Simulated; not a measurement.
**Bands by layer and vacuum level of the (110) face of NaBi (8-atom slab)**

Aim: the bands that angle-resolved photoemission would see on the (110) face of NaBi (8-atom slab), and the vacuum level. Spin–orbit coupling is left out of the bands unless a step names it.

Main program and level: unnamed code; DFT, LDA, plane-wave PAW, default files, scalar-relativistic.

Most raw output is cut from this account.

## 1. Starting point

It takes space group P4/mmm (No. 123, tetragonal). Conventional cell: a = 3.405 Å, b = 3.405 Å, c = 4.867 Å, α = 90.00°, β = 90.00°, γ = 90.00°. Nearest to Bi lie 4 Bi at 3.41 Å and 8 Na at 3.42 Å. Nearest to Na lie 4 Na at 3.41 Å and 8 Bi at 3.42 Å. Farther neighbours are not listed.

## 2. The crystal that the slab is cut from

The crystal itself, as given and without relaxation, is the reference for what the surface changes.

Contents of input.yaml:

```yaml
crystal:
  lattice:
    - [3.40520362, 0.0, 0.0]
    - [0.0, 3.40520362, 0.0]
    - [0.0, 0.0, 4.86713862]
  atoms:
    - { symbol: Bi, position: [0.0, 0.0, 0.0] }
    - { symbol: Na, position: [0.5, 0.5, 0.5] }
kpoints:
  mp_grid: { grid: [12, 12, 8] }
scf:
  occupations: { method: fermi_dirac, width: 0.05 }
  n_extra_bands: 12
hamiltonian:
  xc: lda
  pseudopotentials: { kind: paw }
output:
  forces: true
  stress: true
  efg: { contact_densities: true }
  dos:
    projected: true
    de: 0.05
    e_range: [-30, 12]
    nscf_kmesh: { grid: [16, 16, 12] }
```

Launch:

```bash
$ dft run input.yaml --threads 4 --pin off --max-ram 12288MiB --backend cpu --events-out ev --progress --plain --runs-dir out
```

The job ended after 5.7 s (4 threads of Intel Xeon Platinum 8488C (Sapphire Rapids), shared host; peak memory 0.55 GiB).

Numbers from this step:

* free energy: -13553.1455 eV
* energy at zero smearing: -13553.1427 eV
* smearing term TS: 0.005712 eV
* Fermi energy: 7.418 eV
* symmetry operations: 16
* pressure: -1.993 GPa
* zero of energy: Fermi level
* share of occupied states in no projected shell: 0.0027 of the occupied states in the window
* DOS at the Fermi level: 0.7391 states/eV/cell

The DOS has structure finer than the step of the table below, so its rows give means over 1 eV, whole bins alone (the curve runs from -25.9 to 11.9 eV). Peaks (eV: height): total -24.4: 60, -22.3: 56.4; Bi 6p -2.3: 1.12, 3.0: 0.620; Bi 6s -10.3: 1.30; Na 3s -11.7: 0.0921, -2.9: 0.131, 3.5: 0.510; Na 3p* 7.7: 1.63, 11.0: 2.03.

* holds the states left over by the projection beside any projected weight of its own. The DOS by E, zero at the Fermi level; means over each step; values in states/eV/cell:

| E (eV) | total | Bi 6p | Bi 6s | Na 3s | Na 3p* | Bi 5d | Na 2p |
| --- | --- | --- | --- | --- | --- | --- | --- |
| -25 | 0 | 0 | 0 | 0 | 0 | 0 | 0 |
| -24 | 6.00 | 0.00656 | 4.5e-4 | 0.00210 | 0 | 0.00217 | 5.99 |
| -23 | 0.186 | 1.3e-4 | 3.6e-5 | 2.9e-6 | 0 | 0.186 | 0 |
| -22 | 9.81 | 0.00302 | 9.4e-4 | 0.00141 | 0.00222 | 9.81 | 0 |
| -21 | 0 | 0 | 0 | 0 | 0 | 0 | 0 |
| -20 | 0 | 0 | 0 | 0 | 0 | 0 | 0 |
| -19 | 0 | 0 | 0 | 0 | 0 | 0 | 0 |
| -18 | 0 | 0 | 0 | 0 | 0 | 0 | 0 |
| -17 | 0 | 0 | 0 | 0 | 0 | 0 | 0 |
| -16 | 0 | 0 | 0 | 0 | 0 | 0 | 0 |
| -15 | 0 | 0 | 0 | 0 | 0 | 0 | 0 |
| -14 | 0 | 0 | 0 | 0 | 0 | 0 | 0 |
| -13 | 0 | 0 | 0 | 0 | 0 | 0 | 0 |
| -12 | 0.186 | 0.00495 | 0.150 | 0.0312 | 3.1e-4 | 1.1e-4 | 0 |
| -11 | 0.739 | 0.0495 | 0.626 | 0.0619 | 0.00131 | 3.9e-4 | 0 |
| -10 | 0.836 | 0.0495 | 0.769 | 0.0145 | 0.00147 | 5.4e-4 | 0 |
| -9 | 0.239 | 0.00962 | 0.229 | 4.7e-4 | 3.3e-4 | 0 | 0 |
| -8 | 0 | 0 | 0 | 0 | 0 | 0 | 0 |
| -7 | 0 | 0 | 0 | 0 | 0 | 0 | 0 |
| -6 | 0 | 0 | 0 | 0 | 0 | 0 | 0 |
| -5 | 0 | 0 | 0 | 0 | 0 | 0 | 0 |
| -4 | 0.352 | 0.302 | 0.00448 | 0.0438 | 0.00144 | 1.0e-4 | 0 |
| -3 | 0.964 | 0.819 | 0.0263 | 0.111 | 0.00723 | 5.6e-4 | 0 |
| -2 | 1.21 | 1.06 | 0.0402 | 0.0889 | 0.0171 | 7.3e-4 | 0 |
| -1 | 1.05 | 0.959 | 0.0318 | 0.0369 | 0.0258 | 7.0e-4 | 0 |
| 0 | 0.765 | 0.689 | 0.0307 | 0.0215 | 0.0241 | 5.1e-4 | 0 |
| 1 | 0.548 | 0.446 | 0.0302 | 0.0477 | 0.0237 | 4.1e-4 | 0 |
| 2 | 0.731 | 0.390 | 0.0242 | 0.242 | 0.0742 | 5.9e-4 | 0 |
| 3 | 1.27 | 0.536 | 0.0155 | 0.442 | 0.274 | 5.6e-4 | 0 |
| 4 | 1.19 | 0.366 | 0.00725 | 0.346 | 0.471 | 3.1e-4 | 0 |
| 5 | 1.10 | 0.0891 | 0.00255 | 0.141 | 0.870 | 1.1e-4 | 0 |
| 6 | 1.08 | 0.0441 | 0.00124 | 0.114 | 0.918 | 7.2e-5 | 0 |
| 7 | 1.38 | 0.0328 | 0.00225 | 0.0788 | 1.27 | 5.8e-5 | 0 |
| 8 | 1.59 | 0.0344 | 0.00222 | 0.0495 | 1.50 | 0 | 0 |
| 9 | 1.49 | 0.0245 | 0.00105 | 0.0359 | 1.43 | 0 | 0 |
| 10 | 1.40 | 0.0124 | 4.1e-4 | 0.0168 | 1.37 | 0 | 0 |
| 11 | 1.83 | 0.0120 | 6.0e-4 | 0.0111 | 1.81 | 0 | 0 |

The spectra weight each projected shell by its atomic cross section (Dirac–Hartree–Slater) and angular factor, for linear light with the analyser at 54.7° from the polarisation. Broadening, on top of any smearing of the DOS itself: a Gaussian of 0.2 eV and a Lorentzian of 0.1 eV plus 0.05 times the binding energy (full widths), Fermi edge at 300 K. Curves are cut 10 eV under the photon energy, above any shell that the free atom's threshold puts out of reach, or at the lower edge of the window: 11.2 eV at 21.2 eV, 25.9 eV at 40.8 eV, 25.9 eV at 1486.7 eV, 25.9 eV at 2984.3 eV and 25.9 eV at 9251.7 eV. Dipole terms alone, which is rough above 3 keV; no background, satellites or final-state effects.

How the area divides among the shells (%):

| shell | 21.2 eV | 40.8 eV | 1486.7 eV | 2984.3 eV | 9251.7 eV |
| --- | --- | --- | --- | --- | --- |
| Bi 6s | 11.8 | 0.2 | 2.3 | 3.1 | 7.6 |
| Bi 6p | 87.6 | 2.8 | 3.0 | 4.0 | 8.1 |
| Bi 5d | 0.0 | 81.8 | 88.9 | 90.9 | 83.7 |
| Na 2p | 0.0 | 15.0 | 5.7 | 2.0 | 0.5 |

At the Fermi level the DOS is 0.74 states/eV a cell, and on the broadened curves Bi 6p holds 90 % of the total there.

## 3. Relaxation

System of this step: NaBi. The cell holds 8 atoms: 4 Na and 4 Bi. Its edges and angles: a = 4.867 Å, b = 4.816 Å, c = 23.224 Å, α = 90.0°, β = 90.0°, γ = 90.0°. It derives from NaBi. How the cell was made: stoichiometric; both faces alike. Regions: L1, 2 atoms (1 Na and 1 Bi); L2, 2 atoms (1 Na and 1 Bi); L3, 2 atoms (1 Na and 1 Bi); rest, 2 atoms (1 Na and 1 Bi). Vacuum lies along c.

Levels and vacuum steps follow bond lengths, so the atoms are relaxed first. 4 atoms are held to stand for the bulk.

Contents of input.yaml:

```yaml
crystal:
  lattice:
    - [4.86713862, 0.0, 0.0]
    - [0.0, 4.815685142, 0.0]
    - [0.0, 0.0, 23.2235277131]
  atoms:
    - { symbol: Na, position: [0.5, 0.5, 0.655521758] }
    - { symbol: Bi, position: [1.0, 0.0, 0.655521758] }
    - { symbol: Na, position: [0.5, 0.0, 0.551840586] }
    - { symbol: Bi, position: [1.0, 0.5, 0.551840586] }
    - { symbol: Na, position: [0.5, 0.5, 0.448159414] }
    - { symbol: Bi, position: [1.0, 0.0, 0.448159414] }
    - { symbol: Na, position: [0.5, 0.0, 0.344478242] }
    - { symbol: Bi, position: [1.0, 0.5, 0.344478242] }
kpoints:
  mp_grid: { grid: [6, 6, 1] }
scf:
  occupations: { method: fermi_dirac, width: 0.05 }
  n_extra_bands: 8
hamiltonian:
  xc: lda
  pseudopotentials: { kind: paw }
output:
  forces: true
  write_potential: true
  volumetric_format: []
relax:
  f_tol: 0.03
  max_steps: 45
  constraints: [{ sites: [2, 3, 4, 5] }]
```

The job ended after 15 s (4 threads; peak memory 1.2 GiB).

The steps of the relaxation:

| step | energy less that of the first step (eV) | largest force component (eV/Å) |
| --- | --- | --- |
| 1 | 0.0000 | 1.0068 |
| 2 | -0.3271 | 0.6073 |
| 3 | -0.4399 | 0.0805 |
| 4 | -0.4416 | 0.0140 |

Forces are held to the 8 operations that the run works with; a distortion that breaks them can't arise in this run.

The atoms that moved most (Å):

| atom | dx | dy | dz | length |
| --- | --- | --- | --- | --- |
| Bi2 | 0.000 | 0.000 | -0.368 | 0.368 |
| Bi8 | 0.000 | 0.000 | 0.368 | 0.368 |
| Na7 | 0.000 | 0.000 | -0.023 | 0.023 |
| Na1 | 0.000 | 0.000 | 0.023 | 0.023 |

This step gave:

```
free energy               : -54211.4840 eV
energy at zero smearing   : -54211.4743 eV
smearing term TS          : 0.01939 eV
Fermi energy              : 1.219 eV
symmetry operations       : 8
work function, upper face : 3.395 eV
work function, lower face : 3.395 eV
```

The relaxation ends 55 meV an atom lower, with a largest force component of 0.014 eV/Å on the free atoms.

(Continued in part 2 of 3.)

[Logs are printed without paths, hosts, clocks, repeated set-up lines and the standing remarks that a program may print on its own settings, such as how far it seeks lower states.]

[Hosts, paths, dates, database ids (printed as entryN), source tags and the programs' standing remarks are cut or masked in the printed files.]

[Maps of the electrostatic potential energy from the program leave out the sawtooth potential of an applied field or a dipole correction, so their vacuum need not be flat; work functions include it.]
